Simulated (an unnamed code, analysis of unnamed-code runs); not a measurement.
**The complex V_Si-V_C (Si site 2) basal in SiC (P6_3mc) at charge −1**

Aim: the structure, spin and electronic states of V_Si-V_C (Si site 2) basal in SiC (P6_3mc) with charge −1. The model is a cell of 256 host atoms with 1 Si and 1 C taken out.

Method: plane-wave PAW DFT, PBE; relaxation and single points of a defect supercell at fixed charge in a uniform background, in the unnamed code.

## Step 1: Starting point

The cell holds 254 atoms: 127 Si and 127 C. Its edges and angles: a = 12.377 Å, b = 12.377 Å, c = 20.258 Å, α = 90.0°, β = 90.0°, γ = 120.0°. It derives from SiC (space group P6_3mc). Nearest the centre at fractional (0.292, 0.333, 0.609): C107 at 2.38 Å, Si74 at 2.38 Å, Si10 at 2.38 Å, C171 at 2.38 Å, Si84 at 2.39 Å, C93 at 2.39 Å, Si89 at 2.99 Å, C29 at 3.24 Å. The cell carries charge −1.

Known beforehand: the electronic dielectric constant, (7.02, 7.02, 7.32), and the static one, (10.34, 10.34, 11.03), computed on the host (DFPT, PBE).

The cell's shortest repeat is 12.4 Å.

The total moment is held at 1 μB.

## Step 2: Relaxing the atoms, PBE

Random displacements of about 0.05 Å break the site symmetry at the start, so that the relaxation can reach a distorted minimum if there is one. Forces are taken at the zone centre alone. The cell holds 1 electron more than the neutral one, with a uniform background that keeps it neutral on the whole. The electron count is odd, so at least one spin is unpaired; this run locks the moment at 1 μB.

Contents of qm1_M1.relax_smeared/input.yaml:

```yaml
crystal:
  lattice:
    - [12.3765506, 1.2e-07, 0.0]
    - [-6.1882754, 10.71840718, 0.0]
    - [0.0, 0.0, 20.25839742]
  atoms:
    - { symbol: Si, position: [0.0, 0.0, 0.24992429] }
    - { symbol: Si, position: [0.08333333, 0.16666667, 0.1249519] }
[... 1 atom line left out ...]
    - { symbol: Si, position: [0.0, 0.0, 0.49992429] }
[... 3 atom lines left out ...]
    - { symbol: C, position: [0.16666667, 0.08333333, 0.46897211] }
    - { symbol: Si, position: [0.0, 0.0, 0.74992429] }
    - { symbol: Si, position: [0.08333333, 0.16666667, 0.6249519] }
[... 2 atom lines left out ...]
    - { symbol: C, position: [0.0, 0.0, 0.59365169] }
[... 1 atom line left out ...]
    - { symbol: C, position: [0.08333333, 0.16666667, 0.71897211] }
[... 4 atom lines left out ...]
    - { symbol: Si, position: [0.0, 0.25, 0.49992429] }
[... 3 atom lines left out ...]
    - { symbol: C, position: [0.16666667, 0.33333333, 0.46897211] }
    - { symbol: Si, position: [0.0, 0.25, 0.74992429] }
    - { symbol: Si, position: [0.08333333, 0.41666667, 0.6249519] }
[... 2 atom lines left out ...]
    - { symbol: C, position: [0.0, 0.25, 0.59365169] }
[... 1 atom line left out ...]
    - { symbol: C, position: [0.08333333, 0.41666667, 0.71897211] }
[... 8 atom lines left out ...]
    - { symbol: C, position: [0.16666667, 0.58333333, 0.46897211] }
[... 4 atom lines left out ...]
    - { symbol: C, position: [0.0, 0.5, 0.59365169] }
[... 12 atom lines left out ...]
    - { symbol: Si, position: [0.08333333, 0.91666667, 0.6249519] }
[... 9 atom lines left out ...]
    - { symbol: Si, position: [0.25, 0.0, 0.49992429] }
[... 4 atom lines left out ...]
    - { symbol: Si, position: [0.25, 0.0, 0.74992429] }
    - { symbol: Si, position: [0.33333333, 0.16666667, 0.6249519] }
[... 2 atom lines left out ...]
    - { symbol: C, position: [0.25, 0.0, 0.59365169] }
[... 1 atom line left out ...]
    - { symbol: C, position: [0.33333333, 0.16666667, 0.71897211] }
[... 4 atom lines left out ...]
    - { symbol: Si, position: [0.25, 0.25, 0.49992429] }
[... 3 atom lines left out ...]
    - { symbol: C, position: [0.41666667, 0.33333333, 0.46897211] }
    - { symbol: Si, position: [0.25, 0.25, 0.74992429] }
[... 2 atom lines left out ...]
    - { symbol: C, position: [0.25, 0.25, 0.84365169] }
    - { symbol: C, position: [0.33333333, 0.41666667, 0.71897211] }
[... 4 atom lines left out ...]
    - { symbol: Si, position: [0.25, 0.5, 0.49992429] }
[... 3 atom lines left out ...]
    - { symbol: C, position: [0.41666667, 0.58333333, 0.46897211] }
    - { symbol: Si, position: [0.25, 0.5, 0.74992429] }
    - { symbol: Si, position: [0.33333333, 0.66666667, 0.6249519] }
[... 2 atom lines left out ...]
    - { symbol: C, position: [0.25, 0.5, 0.59365169] }
[... 1 atom line left out ...]
    - { symbol: C, position: [0.33333333, 0.66666667, 0.71897211] }
[... 26 atom lines left out ...]
    - { symbol: Si, position: [0.58333333, 0.16666667, 0.6249519] }
[... 9 atom lines left out ...]
    - { symbol: Si, position: [0.5, 0.25, 0.49992429] }
[... 4 atom lines left out ...]
    - { symbol: Si, position: [0.5, 0.25, 0.74992429] }
    - { symbol: Si, position: [0.58333333, 0.41666667, 0.6249519] }
[... 2 atom lines left out ...]
    - { symbol: C, position: [0.5, 0.25, 0.59365169] }
[... 1 atom line left out ...]
    - { symbol: C, position: [0.58333333, 0.41666667, 0.71897211] }
[... 4 atom lines left out ...]
    - { symbol: Si, position: [0.5, 0.5, 0.49992429] }
[... 4 atom lines left out ...]
    - { symbol: Si, position: [0.5, 0.5, 0.74992429] }
    - { symbol: Si, position: [0.58333333, 0.66666667, 0.6249519] }
[... 2 atom lines left out ...]
    - { symbol: C, position: [0.5, 0.5, 0.59365169] }
[... 1 atom line left out ...]
    - { symbol: C, position: [0.58333333, 0.66666667, 0.71897211] }
[... 13 atom lines left out ...]
    - { symbol: C, position: [0.5, 0.75, 0.59365169] }
[... 12 atom lines left out ...]
    - { symbol: Si, position: [0.83333333, 0.16666667, 0.6249519] }
[... 34 atom lines left out ...]
    - { symbol: C, position: [0.75, 0.5, 0.59365169] }
[... 18 atom lines left out ...]
    - { symbol: C, position: [0.91666667, 0.83333333, 0.96897211] }
  host:
    repeats: [4, 4, 2]
    atoms:
      - { symbol: Si, position: [0.0, 0.0, 0.49984858] }
      - { symbol: Si, position: [0.33333333, 0.66666667, 0.24990381] }
      # ... 6 more atoms of the perfect host
total_charge: -1
basis:
  ecutwfc: 420
  xc_grid: 2
hamiltonian:
  xc: pbe
kpoints:
  mp_grid: { grid: [1, 1, 1] }
magnetization:
  spin_polarized: true
  initial_magnetization: 1
  spin_locking: { lock_magnetization: hard }
scf:
  occupations: { method: fermi_dirac, width: 0.01 }
  max_iter: 60
output:
  forces: true
  charged_corrections:
    epsilon: [7.02, 7.02, 7.32]
    static_epsilon: [10.34, 10.34, 11.03]
    defect_position: [0.291667, 0.333333, 0.609302]
relax:
  f_tol: 0.01
  max_steps: 80
  random_displacement: { amplitude: 0.05, seed: 8214 }
checkpoint:
  write: "../qm1_M1.relax_smeared.run"
  compress: false
  write_wavefunctions: true
  write_every: 100000
```

Started as:

```sh
$ dft run input.yaml --threads 12 --pin off --max-ram 56524MiB --backend cuda --events-out ev --progress --plain --runs-dir out --max-vram 78GiB
```

Numbers of over 12 decimals in the logs are rounded to 6 here.

The program printed:

```text
Engine: dft, aarch64-unknown-linux-gnu
[...]
Pseudopotential: Si, paw, valence charge 4, recommended cutoff 420 eV (normal), Si.paw
Pseudopotential: C, paw, valence charge 4, recommended cutoff 420 eV (normal), C.paw
Functional definition: PBE
[...]
Crystal: 254 atoms, lattice volume = 2687.416 Å³
Basis set: ecut = 420 eV, 52633 PW (Γ), exchange–correlation on 180×180×288 points (8 copies of the dense FFT grid, shifted against one another)
Bands: 763, of which v1, the nominal top of the filled ones, is band 509 counted from 1 (508 counted from 0)
[...]
k-points: 1
[...]
Functional: x = pbe(κ = 0.804, μ = 0.219515), c = pbe(β = 0.066725)
[...]
SCF iter   1: F=—  HF=-112642.784783 eV  |F-HF|=—  |Δ(HF+E_count)|=         —  Δρ=4.55e-3 (↑4.45e-3 ↓4.55e-3)  dr2=2.95e0  dr2_m=1.24e-2  M=1.000 μB ∫|m|=1.300 μB  β_m=0.30  ethr=2.87e-4  ⟨swp⟩=1.5  H [...]
preconditioner: auto → Resta (q_TF=auto, 2.320 Å⁻¹)  ε∞=4.8  [insulator: Δε(μ)=0.290 eV  Ē_g=11.740 eV  σ=0.010 eV  W_gap=1.00  n_scr=572 (ndim 8)  ℏωp=22.8 eV  f_vac=0.000  D(μ)=0.00/eV (n_scr^D=0)   [...]
spin=Collinear: Resta preconditioning applied to the charge; magnetization (m = ρ↑ − ρ↓) channel mixes plain (no charge-response kernel on spin).
SCF iter   2: F=—  HF=-112642.277299 eV  |F-HF|=—  |Δ(HF+E_count)|=   5.07e-1  Δρ=3.00e-3 (↑2.98e-3 ↓3.00e-3)  dr2=1.19e0  dr2_m=5.69e-3  M=1.000 μB ∫|m|=1.339 μB  β_m=0.56  ethr=2.87e-4  ⟨swp⟩=2.0  H [...]
[...]
SCF 2 converged in 9 iterations: F = -112641.919037 eV  dr2 = 1.63e-6
[...]
SCF 5 converged in 10 iterations: F = -112644.028845 eV  dr2 = 2.68e-9
[...]
SCF 9 converged in 8 iterations: F = -112644.031502 eV  dr2 = 3.00e-8
[...]
SCF converged after 8 iterations
[...]
```

Run time: 22 s. Hardware: 1 × NVIDIA GB200 with 12 threads of Arm Neoverse V2, shared host; peak memory 3.3 GiB; 68 s of CPU time.

The steps of the relaxation:

| step | energy less that of the first step (eV) | largest force component (eV/Å) |
| --- | --- | --- |
| 1 | 0.0000 | 2.4143 |
| 5 | -7.9763 | 0.0261 |
| 9 | -7.9789 | 0.0099 |

The atoms that moved most (Å, from the sites as typed, ahead of the random displacement, the mean shift of all atoms taken out):

| atom | dx | dy | dz | length |
| --- | --- | --- | --- | --- |
| C107 | -0.109 | 0.084 | -0.058 | 0.150 |
| C171 | 0.109 | 0.084 | -0.059 | 0.150 |
| C93 | -0.001 | -0.016 | 0.112 | 0.113 |
| Si167 | -0.050 | -0.028 | -0.025 | 0.063 |
| Si103 | 0.049 | -0.028 | -0.024 | 0.062 |
| Si89 | 0.000 | 0.056 | -0.010 | 0.057 |
| Si152 | -0.050 | 0.018 | 0.005 | 0.054 |
| Si26 | 0.050 | 0.017 | 0.006 | 0.053 |

The largest force component ends at 0.0099 eV/Å, within the tolerance of 0.01 eV/Å. The energy fell by 7.98 eV, counted from the randomly displaced start.

Neighbours of the ideal centre at the end:

| atom | distance (Å) |
| --- | --- |
| Si10 | 2.387 |
| Si74 | 2.388 |
| Si84 | 2.396 |
| C93 | 2.491 |
| C107 | 2.525 |
| C171 | 2.527 |
| Si89 | 2.958 |
| Si26 | 3.192 |
| Si152 | 3.194 |
| C29 | 3.197 |
| C155 | 3.200 |
| C24 | 3.216 |
| C88 | 3.218 |
| Si98 | 3.224 |
| Si162 | 3.226 |
| C15 | 3.232 |

## Step 3: Levels and charges at this geometry

Defect states can disperse in a cell of this size, so the energy is taken again at a 2×2×2 shifted mesh, on the relaxed structure. This run also reports how far each state near the gap is spread, and the spin density at the nuclei.

The sampling is now a 2×2×2 shifted mesh.

Contents of qm1_M1.point/input.yaml:

```yaml
crystal:
  checkpoint: "../qm1_M1.relax_smeared.run"
  host: checkpoint
total_charge: -1
basis:
  ecutwfc: 420
  xc_grid: 2
hamiltonian:
  xc: pbe
kpoints:
  mp_grid: { grid: [2, 2, 2], shift: [0.5, 0.5, 0.5] }
magnetization:
  spin_polarized: true
  initial_magnetization: 1
  spin_locking: { lock_magnetization: hard }
scf:
  occupations: { method: fermi_dirac, width: 0.01 }
  max_iter: 60
output:
  forces: true
  eigenvalues: true
  charged_corrections:
    epsilon: [7.02, 7.02, 7.32]
    static_epsilon: [10.34, 10.34, 11.03]
    defect_position: [0.291667, 0.333333, 0.609302]
  eigenstates: { localisation: true }
  populations: true
  efg: {}
  band_densities: [{ bands: [v1, v1] }, { bands: [c1, c1] }]
  write_density: true
  write_potential: true
  volumetric_format: npy
checkpoint:
  read: "../qm1_M1.relax_smeared.run"
  write: "../qm1_M1.point.run"
  compress: false
  write_wavefunctions: false
  write_every: 100000
```

The program printed:

```text
crystal.checkpoint: the structure is that of <dir>, a `relax` run, at its step 9: its result, under pbe at a charge of -1 e; 254 atoms read, 0 with a starting moment; crystal.structure_sha256 for this [...]
[...]
Crystal: 254 atoms, lattice volume = 2687.416 Å³
Basis set: ecut = 420 eV, 52633 PW (Γ), exchange–correlation on 180×180×288 points (8 copies of the dense FFT grid, shifted against one another)
Bands: 763, of which v1, the nominal top of the filled ones, is band 509 counted from 1 (508 counted from 0)
[...]
SCF iter   2: F=—  HF=-112651.675248 eV  |F-HF|=—  |Δ(HF+E_count)|=   3.52e-2  Δρ=7.85e-4 (↑7.85e-4 ↓7.72e-4)  dr2=6.07e-2  dr2_m=3.07e-4  M=1.000 μB ∫|m|=1.145 μB  β_m=0.37  ethr=2.90e-5  ⟨swp⟩=2.0   [...]
[...]
SCF iter   4: F=—  HF=-112651.658198 eV  |F-HF|=—  |Δ(HF+E_count)|=   4.00e-3  Δρ=1.84e-4 (↑1.53e-4 ↓1.84e-4)  dr2=2.29e-3  dr2_m=1.32e-4  M=1.000 μB ∫|m|=1.121 μB  β_m=0.73  ethr=1.69e-6  ⟨swp⟩=2.5   [...]
SCF iter   5: F=—  HF=-112651.664022 eV  |F-HF|=—  |Δ(HF+E_count)|=   5.82e-3  Δρ=2.90e-5 (↑2.69e-5 ↓2.90e-5)  dr2=8.65e-5  dr2_m=3.98e-6  M=1.000 μB ∫|m|=1.119 μB  β_m=0.75  ethr=2.26e-7  ⟨swp⟩=2.5   [...]
[...]
SCF 1 converged in 11 iterations: F = -112651.663521 eV  dr2 = 5.08e-9
[...]
SCF converged after 11 iterations
[...]
spilling = 0.009838 (of n_electrons = 1017.000000)
--- Band densities, each state counted as filled ---
[...]
```

Run time: 55 s. Hardware: 1 × NVIDIA GB200 with 12 threads; peak memory 9.5 GiB.

Under PBE at a 2×2×2 shifted mesh the largest force component on this structure is 0.19 eV/Å, so it isn't at rest in these settings.

From eigenstates.tsv, first k-point; energies on the run's zero. The participation number counts the atoms that a state is spread over, of 254; bands count from 0.

| spin | band | energy (eV) | occupation | participation | largest share on | share |
| --- | --- | --- | --- | --- | --- | --- |
| down | 502 | 8.875 | 1.00 | 162.1 | C109 | 0.01 |
| down | 503 | 8.901 | 1.00 | 172.2 | C31 | 0.01 |
| down | 504 | 8.989 | 1.00 | 166.1 | C187 | 0.01 |
| down | 505 | 9.033 | 1.00 | 121.7 | C157 | 0.02 |
| down | 506 | 9.587 | 1.00 | 11.3 | C93 | 0.19 |
| down | 507 | 10.527 | 0.99 | 7.8 | C93 | 0.30 |
| down | 508 | 10.664 | 0.00 | 7.2 | C171 | 0.29 |
| down | 509 | 11.259 | 0.00 | 11.3 | Si84 | 0.24 |
| down | 510 | 11.419 | 0.00 | 11.4 | Si74 | 0.21 |
| down | 511 | 11.998 | 0.00 | 189.9 | Si67 | 0.01 |
| down | 512 | 12.026 | 0.00 | 189.1 | Si34 | 0.01 |
| up | 503 | 8.896 | 1.00 | 172.8 | C31 | 0.01 |
| up | 504 | 8.981 | 1.00 | 167.3 | C187 | 0.01 |
| up | 505 | 9.024 | 1.00 | 124.2 | C157 | 0.02 |
| up | 506 | 9.275 | 1.00 | 14.2 | C107 | 0.17 |
| up | 507 | 10.063 | 1.00 | 6.3 | C171 | 0.29 |
| up | 508 | 10.312 | 1.00 | 5.3 | C93 | 0.41 |
| up | 509 | 11.256 | 0.00 | 10.7 | Si84 | 0.25 |
| up | 510 | 11.383 | 0.00 | 10.6 | Si74 | 0.21 |
| up | 511 | 11.997 | 0.00 | 190.4 | Si67 | 0.01 |
| up | 512 | 12.025 | 0.00 | 189.8 | Si34 | 0.01 |
| up | 513 | 12.143 | 0.00 | 145.0 | Si143 | 0.01 |

Under PBE at the first k-point of a 2×2×2 shifted mesh, the highest filled state is spin down, spread over 8 of 254 atoms, and the lowest empty one, 0.14 eV above it, is spin down, spread over 7 of 254 atoms.

The largest moments in the atoms' spheres: C107 0.19, C171 0.19, C93 0.04, C45 0.02, C235 0.02, C251 0.01 μB.

Contact couplings A = (2/3) μ0 ge μB gN μN ρs / (2S h), for each element's most abundant magnetic isotope:

| atom | isotope | distance from the centre (Å) | contact spin density (e/Å³) | A (MHz) |
| --- | --- | --- | --- | --- |
| C107 | 13C | 2.53 | 0.437 | 72.8 |
| C171 | 13C | 2.53 | 0.431 | 71.9 |
| C93 | 13C | 2.49 | 0.106 | 17.6 |
| Si104 | 29Si | 3.88 | -0.103 | 13.5 |
| Si98 | 29Si | 3.22 | -0.102 | 13.4 |
| Si168 | 29Si | 3.88 | -0.101 | 13.3 |
| Si162 | 29Si | 3.23 | -0.0995 | 13.1 |
| C45 | 13C | 4.98 | 0.0625 | 10.4 |
| C235 | 13C | 4.98 | 0.0624 | 10.4 |
| Si26 | 29Si | 3.19 | -0.0699 | 9.2 |

## Step 4: Outcome

```
charge                                                                 : −1
total moment                                                           : 1.00 μB, locked in the input
energy gained in the first finished relaxation of this state as set up : 7.98 eV, from the randomly displaced start
largest displacement from the ideal sites                              : 0.15 Å
atoms nearest to the centre                                            : Si 2.39, Si 2.39, Si 2.40, C 2.49, C 2.53, C 2.53 Å
correction by place-levels, image charge and alignment (PBE)           : 0.28 eV
highest filled state at the first k-point                              : spin down, spread over 8 of 254 atoms
lowest empty state at the first k-point                                : 0.14 eV above it, spin down, spread over 7 of 254 atoms
```

What this shows: At charge −1 the cell relaxes by 7.98 eV from its start (a figure that depends in part on that start) in its first finished relaxation; after the last one (PBE) atoms stand up to 0.15 Å from the ideal sites; at the first k-point the highest filled state is spread over 8 of 254 atoms and the lowest empty one lies 0.14 eV above it. place-levels (PBE) holds charge −1 at 1 μB, and puts (0/−1) at 1.40 eV above the valence top, with a gap of 2.23 eV. The energy fell by 7.979 eV from the randomly displaced start; against the sites as typed, C107 ends farthest off, by 0.15 Å, once the mean shift is taken out. Against a neutral run at the same places, place-levels reads the difference in charge as narrow (1.42 Å where it is widest against the cell, wide from 1.86 Å); the carrier so read can be that of either run. What this leaves open: PBE makes the gap too small and tends to spread out bound carriers; force components of up to 0.19 eV/Å remain in a run at the final settings.

[Logs are printed without paths, hosts, clocks, repeated set-up lines and the standing remarks that a program may print on its own settings, such as how far it seeks lower states.]

[Hosts, paths, dates, database ids (printed as entryN), source tags and the programs' standing remarks are cut or masked in the printed files.]

[A defect's name tells the site on which it was built; relaxed atoms can leave that site.]

[For some hosts the program warned that the k-mesh of the response run may be too coarse for force constants and the static dielectric constant; such warnings are not shown here.]
